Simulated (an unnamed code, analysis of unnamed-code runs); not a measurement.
**V_La in La2O3 (P-3m1): charge-transition levels and formation energies**

Aim: at which Fermi levels does V_La in La2O3 (P-3m1) change its charge? The model is a cell of 90 host atoms with 1 La taken out.

Calculated with the unnamed code; place-levels on PBE runs: charge-transition levels and formation energies with image-charge correction and potential alignment at the atomic sites; PAW set soft_1.

### Step 1. The structure

The cell holds 89 atoms: 35 La and 54 O. Cell: a = 11.822 Å, b = 11.822 Å, c = 12.376 Å, α = 90.0°, β = 90.0°, γ = 120.0°. It derives from La2O3 (space group P-3m1). Nearest the centre at fractional (0.556, 0.444, 0.376): O34 at 2.37 Å, O73 at 2.37 Å, O43 at 2.37 Å, O42 at 2.46 Å, O79 at 2.74 Å, O89 at 2.74 Å, O49 at 2.74 Å, O47 at 3.73 Å.

Structure file:

```xyz
89
Lattice="11.8217 0.0000 0.0000 -5.9109 10.2379 0.0000 0.0000 0.0000 12.3757" Properties=species:S:1:pos:R:3 pbc="T T T"
La    1.9703    1.1375    4.6572
La    0.0000    2.2751    1.5307
O     1.9703    1.1375    2.1948
O     0.0000    2.2751    3.9931
O     0.0000    0.0000    0.0000
La    1.9703    1.1375   10.8450
La    0.0000    2.2751    7.7186
O     1.9703    1.1375    8.3826
O     0.0000    2.2751   10.1810
O     0.0000    0.0000    6.1879
La    0.0000    4.5502    4.6572
La   -1.9703    5.6877    1.5307
O     0.0000    4.5502    2.1948
O    -1.9703    5.6877    3.9931
O    -1.9703    3.4126    0.0000
La    0.0000    4.5502   10.8450
La   -1.9703    5.6877    7.7186
O     0.0000    4.5502    8.3826
O    -1.9703    5.6877   10.1810
O    -1.9703    3.4126    6.1879
La   -1.9703    7.9628    4.6572
La   -3.9406    9.1004    1.5307
O    -1.9703    7.9628    2.1948
O    -3.9406    9.1004    3.9931
O    -3.9406    6.8253    0.0000
La   -1.9703    7.9628   10.8450
La   -3.9406    9.1004    7.7186
O    -1.9703    7.9628    8.3826
O    -3.9406    9.1004   10.1810
O    -3.9406    6.8253    6.1879
La    5.9109    1.1375    4.6572
La    3.9406    2.2751    1.5307
O     5.9109    1.1375    2.1948
O     3.9406    2.2751    3.9931
O     3.9406    0.0000    0.0000
La    5.9109    1.1375   10.8450
La    3.9406    2.2751    7.7186
O     5.9109    1.1375    8.3826
O     3.9406    2.2751   10.1810
O     3.9406    0.0000    6.1879
La    1.9703    5.6877    1.5307
O     3.9406    4.5502    2.1948
O     1.9703    5.6877    3.9931
O     1.9703    3.4126    0.0000
La    3.9406    4.5502   10.8450
La    1.9703    5.6877    7.7186
O     3.9406    4.5502    8.3826
O     1.9703    5.6877   10.1810
O     1.9703    3.4126    6.1879
La    1.9703    7.9628    4.6572
La    0.0000    9.1004    1.5307
O     1.9703    7.9628    2.1948
O     0.0000    9.1004    3.9931
O     0.0000    6.8253    0.0000
La    1.9703    7.9628   10.8450
La    0.0000    9.1004    7.7186
O     1.9703    7.9628    8.3826
O     0.0000    9.1004   10.1810
O     0.0000    6.8253    6.1879
La    9.8514    1.1375    4.6572
La    7.8811    2.2751    1.5307
O     9.8514    1.1375    2.1948
O     7.8811    2.2751    3.9931
O     7.8811    0.0000    0.0000
La    9.8514    1.1375   10.8450
La    7.8811    2.2751    7.7186
O     9.8514    1.1375    8.3826
O     7.8811    2.2751   10.1810
O     7.8811    0.0000    6.1879
La    7.8811    4.5502    4.6572
La    5.9109    5.6877    1.5307
O     7.8811    4.5502    2.1948
O     5.9109    5.6877    3.9931
O     5.9109    3.4126    0.0000
La    7.8811    4.5502   10.8450
La    5.9109    5.6877    7.7186
O     7.8811    4.5502    8.3826
O     5.9109    5.6877   10.1810
O     5.9109    3.4126    6.1879
La    5.9109    7.9628    4.6572
La    3.9406    9.1004    1.5307
O     5.9109    7.9628    2.1948
O     3.9406    9.1004    3.9931
O     3.9406    6.8253    0.0000
La    5.9109    7.9628   10.8450
La    3.9406    9.1004    7.7186
O     5.9109    7.9628    8.3826
O     3.9406    9.1004   10.1810
O     3.9406    6.8253    6.1879
```

Screening for the image-charge correction: ε∞ = (4.91, 4.91, 4.84), ε0 = (26.30, 26.30, 27.07), from a response run on this crystal (DFPT, PBEsol) at that run's own cell.

The cell's shortest repeat is 11.8 Å.

### Step 2. What was run first

Levels follow from differences of total energies between charge states, each relaxed by itself.

Random displacements of about 0.05 Å break the site symmetry at the start, so that the relaxation can reach a distorted minimum if there is one. Forces are taken at the zone centre alone. The cell holds 1 electron more than the neutral one, with a uniform background that keeps it neutral on the whole.

The sampling was tested on the host first: at the k-points planned (1x1x1 Gamma-centred) its energy lies 0.000 eV an atom from the dense-mesh value, under the bound of 0.02 eV set for this test; that bounds the host's error, not the defect's.

One state's input; the others differ in charge, spin, start and seed, and in occupations where the table says so.

The input, qm1.relax_smeared/input.yaml:

```yaml
crystal:
  lattice:
    - [3.94057268, -3.0e-08, 0.0]
    - [-1.97028632, 3.41263606, 0.0]
    - [0.0, 0.0, 6.1878595]
  atoms:
    - { symbol: La, position: [0.66666667, 0.33333333, 0.75262921] }
    - { symbol: La, position: [0.33333333, 0.66666667, 0.24737079] }
    - { symbol: O, position: [0.66666667, 0.33333333, 0.35468773] }
    - { symbol: O, position: [0.33333333, 0.66666667, 0.64531227] }
    - { symbol: O, position: [0.0, 0.0, 0.0] }
  supercell: [3, 3, 2]
  defects: [{ vacancy: 40 }]
total_charge: -1
basis:
  ecutwfc: 420
  xc_grid: 2
hamiltonian:
  xc: pbe
  pseudopotentials: { kind: paw, paw: { folder: soft_1 } }
kpoints:
  mp_grid: { grid: [1, 1, 1] }
scf:
  occupations: { method: fermi_dirac, width: 0.01 }
  max_iter: 80
output:
  forces: true
  charged_corrections: { epsilon: [4.91, 4.91, 4.84], static_epsilon: [26.3, 26.3, 27.07] }
relax:
  f_tol: 0.01
  max_steps: 80
  random_displacement: { amplitude: 0.05, seed: 3939 }
checkpoint:
  write: "../qm1.relax_smeared.run"
  compress: false
  write_wavefunctions: true
  write_every: 100000
```

Command:

```bash
$ dft run input.yaml --threads 4 --pin off --max-ram 11304MiB --backend cpu --events-out ev --progress --plain --runs-dir out
```

The run of this state that the levels use, under PBE:

The input, qm1.point/input.yaml:

```yaml
crystal:
  checkpoint: "../qm1.relax_smeared.run"
  host: checkpoint
total_charge: -1
basis:
  ecutwfc: 420
  xc_grid: 2
hamiltonian:
  xc: pbe
  pseudopotentials: { kind: paw, paw: { folder: soft_1 } }
kpoints:
  mp_grid: { grid: [1, 1, 1] }
scf:
  occupations: { method: fermi_dirac, width: 0.01 }
  max_iter: 80
output:
  forces: true
  eigenvalues: true
  charged_corrections:
    epsilon: [4.91, 4.91, 4.84]
    static_epsilon: [26.3, 26.3, 27.07]
    defect_position: [0.555556, 0.444444, 0.376315]
  eigenstates: { localisation: true }
  populations: true
  band_densities: [{ bands: [v1, v1] }, { bands: [c1, c1] }]
  write_density: true
  write_potential: true
  volumetric_format: npy
checkpoint:
  read: "../qm1.relax_smeared.run"
  write: "../qm1.point.run"
  compress: false
  write_wavefunctions: false
  write_every: 100000
```

Relaxations under PBE at the zone centre alone; times on 4 threads of Arm Neoverse V1, shared host:

| charge | moment (μB) | occupations | outcome | steps | largest displacement against the far atoms (Å) | time |
| --- | --- | --- | --- | --- | --- | --- |
| −1 | 0 | fermi-dirac | converged | 9 | 0.96 | 4.1 min |
| −1 | 2 | fermi-dirac | converged | 10 | 0.96 | 11 min |
| 0 | 1 | fermi-dirac | converged | 11 | 1.02 | 14 min |
| 0 | 3 | fermi-dirac | converged | 12 | 1.01 | 12 min |

Single points under PBE at the zone centre alone; times on 4 threads of Arm Neoverse V1, shared host:

| charge | moment (μB) | occupations | outcome | time |
| --- | --- | --- | --- | --- |
| −1 | 0 | fermi-dirac | converged | 24 s |
| −1 | 2 | fermi-dirac | converged | 62 s |
| 0 | 1 | fermi-dirac | converged | 51 s |
| 0 | 3 | fermi-dirac | converged | 52 s |

Distances (Å) from the ideal centre to the nearest atoms after relaxation with PBE:

| charge | moment (μB) | 1. | 2. | 3. | 4. | 5. | 6. |
| --- | --- | --- | --- | --- | --- | --- | --- |
| −1 | 0 | O 2.52 | O 2.53 | O 2.53 | O 3.05 | O 3.05 | O 3.06 |
| −1 | 2 | O 2.52 | O 2.53 | O 2.53 | O 3.05 | O 3.05 | O 3.06 |
| 0 | 1 | O 2.52 | O 2.52 | O 2.52 | O 3.06 | O 3.06 | O 3.06 |
| 0 | 3 | O 2.52 | O 2.52 | O 2.52 | O 3.06 | O 3.06 | O 3.07 |

### Step 3. Placing the levels, PBE

A charged cell interacts with its images and the background, and its potential has another zero than the host's. place-levels removes the first by a point-charge model, screened by the static dielectric constant since the ions have relaxed around the charge, and the second by comparing potentials at atoms far from the defect.

The host is a run of the defect-free crystal in the same cutoffs, grids and k-points, so that basis and sampling errors cancel in part in the differences. Its band edges come from a run of the primitive cell that searches the zone for them. The host is run in a cell of 45 atoms on a matching mesh. Chemical potentials are energies per atom of La (dhcp), run with the same functional and cutoff.

The input, levels.point.yaml:

```yaml
host:
  run: host.point.run
  levels_from: { run: edges.point.run }
states: [qm1.point.run, qm1_M2.point.run, q0_M1.point.run, q0_M3.point.run]
geometry_from:
  qm1.point.run: qm1.relax_smeared.run
  qm1_M2.point.run: qm1_M2.relax_smeared.run
  q0_M1.point.run: q0_M1.relax_smeared.run
  q0_M3.point.run: q0_M3.relax_smeared.run
  host.point.run: host.relax.run
chemical_potentials:
  La:
    energy: -6250.305586
    dataset: "<sha256 of the dataset>"
epsilon: [4.91, 4.91, 4.84]
static_epsilon: [26.3, 26.3, 27.07]
vertical:
  - { from: qm1.point.run, to: qm1.point_neutral.run }
  - { from: qm1_M2.point.run, to: qm1_M2.point_neutral.run }
```

Command:

```bash
$ dft place-levels levels.point.yaml -- --threads 4 --pin off --max-ram 11304MiB
```

Numbers of over 12 decimals in the logs are rounded to 6 here.

The log of the run:

```text
[... repeated set-up lines and file paths are left out, and long positions are rounded to six places ...]
(0/-1) 0.111 eV above the valence edge, 3.724 eV under the conduction edge
formation energy of charge 0: +12.052 eV with the Fermi level at the valence edge
formation energy of charge -1: +12.163 eV with the Fermi level at the valence edge
vertical -1 to 0: no energy, since no alignment is typed
  the change from vertical[0].from (qm1.point.run) to vertical[0].to (qm1.point_neutral.run): by its potential at epsilon [4.91, 4.91, 4.84] it stands at 0.724 0.276 0.604, with an rms radius of about 6.3 Å (3.0 3.0 4.6 Å across the planes of the cell's [...]
vertical -1 to 0: no energy, since no alignment is typed
  the change from vertical[1].from (qm1_M2.point.run) to vertical[1].to (qm1_M2.point_neutral.run): by its potential at epsilon [4.91, 4.91, 4.84] it stands at 0.772 0.210 0.095, with an rms radius of about 7.1 Å (3.3 3.5 5.3 Å across the planes of the cell's [...]
  edges by pbe of host.levels_from (edges.point.run), its mesh sampled to repeats of 30.94 Å (the valence edge +0.062 eV and the conduction edge -0.018 eV from those of the host's own run), gap 3.835 eV; the host is sampled to repeats of 11.82 Å
  the defect's cells are sampled to repeats of 11.82 Å, like sampling
  charge 0: +0.000 eV for its dipole among its images, +0.000 omitted
  states[3] (q0_M3.point.run): levels filled in part (TS 0.001 eV): its energy is of no whole electron's
  charge -1: -249553.1119 eV with its correction of +0.445 eV, at epsilon [26.3, 26.3, 27.07], aligned at sites: -0.3779 eV, mean over 42 atomic sites at or beyond 5.91 Å from the host's site at [0.5556, 0.4444, 0.3762] by the defect at [0.5556, 0.4444, [...]
  states[1] (qm1_M2.point.run): levels filled in part (TS 0.011 eV): its energy is of no whole electron's
  charge 0: states[2] (q0_M1.point.run) stands 0.018 eV higher, with a moment of 1.00 μB against 3.00
  states[2] (q0_M1.point.run): levels filled in part (TS 0.001 eV): its energy is of no whole electron's
  charge -1: states[0] (qm1.point.run) stands 0.075 eV higher, with a moment of 0.00 μB against 2.00
  states[0] (qm1.point.run): levels filled in part (TS 0.035 eV): its energy is of no whole electron's
  of states[3] (q0_M3.point.run): its only k-point is the zone centre, where a defect's energies can be off by tenths of an eV or more: see "From the zone centre to a mesh" in the quickstart; [...]
  of states[1] (qm1_M2.point.run): it parts from the run at its places by a charge that spreads by about 5.3 Å along one vector (2.1 Å or more is wide), by its potential at epsilon [4.91, 4.91, 4.84], taken for that of held ions (one typed too small widens [...]
  of states[2] (q0_M1.point.run): its only k-point is the zone centre, where a defect's energies can be off by tenths of an eV or more: see "From the zone centre to a mesh" in the quickstart; [...]
  of states[0] (qm1.point.run): it parts from the run at its places by a charge that spreads by about 4.6 Å along one vector (2.1 Å or more is wide), by its potential at epsilon [4.91, 4.91, 4.84], taken for that of held ions (one typed too small widens it), [...]
  vertical[0].from (qm1.point.run): levels filled in part (TS 0.035 eV): its energy is of no whole electron's
  of vertical[0].from (qm1.point.run): its only k-point is the zone centre, where a defect's energies can be off by tenths of an eV or more: see "From the zone centre to a mesh" in the quickstart; [...]
  vertical[0].to (qm1.point_neutral.run): levels filled in part (TS 0.005 eV): its energy is of no whole electron's
  of vertical[0].to (qm1.point_neutral.run): its only k-point is the zone centre, where a defect's energies can be off by tenths of an eV or more: see "From the zone centre to a mesh" in the quickstart; [...]
  vertical[1].from (qm1_M2.point.run): levels filled in part (TS 0.011 eV): its energy is of no whole electron's
  of vertical[1].from (qm1_M2.point.run): its only k-point is the zone centre, where a defect's energies can be off by tenths of an eV or more: see "From the zone centre to a mesh" in the quickstart; [...]
  vertical[1].to (qm1_M2.point_neutral.run): levels filled in part (TS 0.004 eV): its energy is of no whole electron's
  of vertical[1].to (qm1_M2.point_neutral.run): its only k-point is the zone centre, where a defect's energies can be off by tenths of an eV or more: see "From the zone centre to a mesh" in the quickstart; [...]
```

Elapsed: 0.52 s, on 4 threads of Arm Neoverse V1, shared host.

Levels between the charges placed, in eV above the valence top:

|  | gap (eV) | (0/−1) |
| --- | --- | --- |
| PBE | 3.84 | 0.11 |

Corrections by state:

| charge | moment (μB) | image terms and alignment (eV) | band filling (eV) | ε used | over the lowest of its charge, as the program ranks them, band filling apart (eV) |
| --- | --- | --- | --- | --- | --- |
| 0 | 3.0 | 0.000 | - | - | 0.000 |
| −1 | 2.0 | 0.445 | - | principal values (26.30, 26.30, 27.07) | 0.000 |
| 0 | 1.0 | 0.000 | - | - | 0.018 |
| −1 | 0.0 | 0.454 | - | principal values (26.30, 26.30, 27.07) | 0.075 |

The charged structures listed were also run neutral, and place-levels reads from each pair, by the potential or the spins, how wide the charge is by which they differ; that can be the carrier of either run.

| charge | rms radius (Å) | spread where it is widest against the cell (Å) | wide from (Å) | reading |
| --- | --- | --- | --- | --- |
| −1 | 7.1 | 5.29 | 2.14 | wide |

The neutral runs of these pairs need not share the spin of the lowest neutral state, and very wide values only mean spread over the cell.

From the program's caveats on the states, each cut to its opening words:

- charge 0 (3 μB), −1 (2 μB), 0 (1 μB), −1: its only k-point is the zone centre, where a defect's energies can be off by tenths of an eV or more
- charge 0 (3 μB): its displacements don't fall off away from the defect: farther atoms stand 0.041 Å off the host's places
- charge 0 (3 μB), −1 (2 μB), 0 (1 μB): flagged: stability check not made
- charge −1 (2 μB): it parts from the run at its places by a charge that spreads by about 5.3 Å along one vector (2.1 Å or more is wide), by its potential at epsilon [4.91, 4.91, [...]
- charge −1 (2 μB): its displacements don't fall off away from the defect: farther atoms stand 0.046 Å off the host's places
- charge 0 (1 μB): its displacements don't fall off away from the defect: farther atoms stand 0.04 Å off the host's places
- charge −1: it parts from the run at its places by a charge that spreads by about 4.6 Å along one vector (2.1 Å or more is wide), by its potential at epsilon [4.91, 4.91, [...]
- charge −1: its displacements don't fall off away from the defect: farther atoms stand 0.043 Å off the host's places

Chemical potentials of the elements' reference phases, run alike. Formation energy by charge state (elemental references; gap 3.84 eV):

| charge | at valence top (eV) | at conduction bottom (eV) | correction included (eV) |
| --- | --- | --- | --- |
| 0 | 12.05 | 12.05 | 0.00 |
| −1 | 12.16 | 8.33 | 0.45 |

Fermi level (eV), lowest formation energy (eV) and a bar from the least value:
```
     0.00      12.05 ##############################
     0.35      11.81 ############################
     0.70      11.47 #########################
     1.05      11.12 ######################
     1.39      10.77 ####################
     1.74      10.42 #################
     2.09      10.07 ##############
     2.44       9.72 ###########
     2.79       9.37 ########
     3.14       9.02 ######
     3.49       8.68 ###
     3.84       8.33
```

### Step 4. A changed set-up

The levels are placed again with one choice changed, to see how much they rest on it.

levels.try0.yaml is levels.point.yaml with these lines changed:

```diff
-epsilon: [4.91, 4.91, 4.84]
-static_epsilon: [26.3, 26.3, 27.07]
+epsilon: 500.0
+static_epsilon: 500.0
```

Command:

```bash
$ dft place-levels levels.try0.yaml -- --threads 4 --pin off --max-ram 11304MiB
```

The log of the run:

```text
(0/-1) 0.069 eV above the valence edge, 3.766 eV under the conduction edge
formation energy of charge 0: +12.052 eV with the Fermi level at the valence edge
formation energy of charge -1: +12.122 eV with the Fermi level at the valence edge
vertical -1 to 0: no energy, since no alignment is typed
vertical -1 to 0: no energy, since no alignment is typed
[...]
[... the lines on each state left out ...]
```

It took 0.49 s on 4 threads of Arm Neoverse V1, shared host.

The change: a very large dielectric constant, which removes the point-charge term and changes the alignment.

Levels in eV above the valence top; the changed ones are not the defect's:

|  | gap (eV) | (0/−1) |
| --- | --- | --- |
| changed | 3.84 | 0.07 |
| as set up | 3.84 | 0.11 |

The largest shift is 0.04 eV.

### Step 5. Outcome

```
gap of the host                                                             : 3.84 eV (PBE)
level (0/minus 1)                                                           : 0.11 eV above the valence top
lowest of the charges placed, just above the valence top (0.02 eV)          : 0
lowest of the charges placed, just below the conduction bottom (0.02 eV)    : −1
lowest formation energy at mid-gap of the charges run, elemental references : 10.25 eV
```

**Reading.** Of the charges placed (−1 and 0), the lowest changes at 0.11 eV (0/−1) above the valence top, in a gap of 3.84 eV. (0/−1) lies nearer to a band edge than the share of the finite-size correction in it (0.45 eV), and that correction holds for a localised charge alone. (0/−1) lies 0.11 eV from a band edge, less than the doubt on such levels. Charges above 0 and below −1 were not placed, so these runs say nothing of levels that involve them. States placed: 0 at 3 μB and 1 μB; −1 at 2 μB and 0 μB. Other spin states or structures, where not listed, weren't placed. What this leaves open: sampling at the zone centre alone can move energies of charged and open-shell states by tenths of an eV or more in cells of this size; PBE makes the gap too small and tends to spread out bound carriers; where a gas molecule sets a chemical potential or the host's formation energy, its binding is uncorrected; spin–orbit coupling, which can matter with heavy atoms, is left out.

[Logs are printed without paths, hosts, clocks, repeated set-up lines and the standing remarks that a program may print on its own settings, such as how far it seeks lower states.]

[Hosts, paths, dates, database ids (printed as entryN), source tags and the programs' standing remarks are cut or masked in the printed files.]

[Where a table of states has a column of steps, it counts the stored structures, which are thinned; the runs took as many ionic steps or more.]

[A defect's name tells the site on which it was built; relaxed atoms can leave that site.]

[For some hosts the program warned that the k-mesh of the response run may be too coarse for force constants and the static dielectric constant; such warnings are not shown here.]
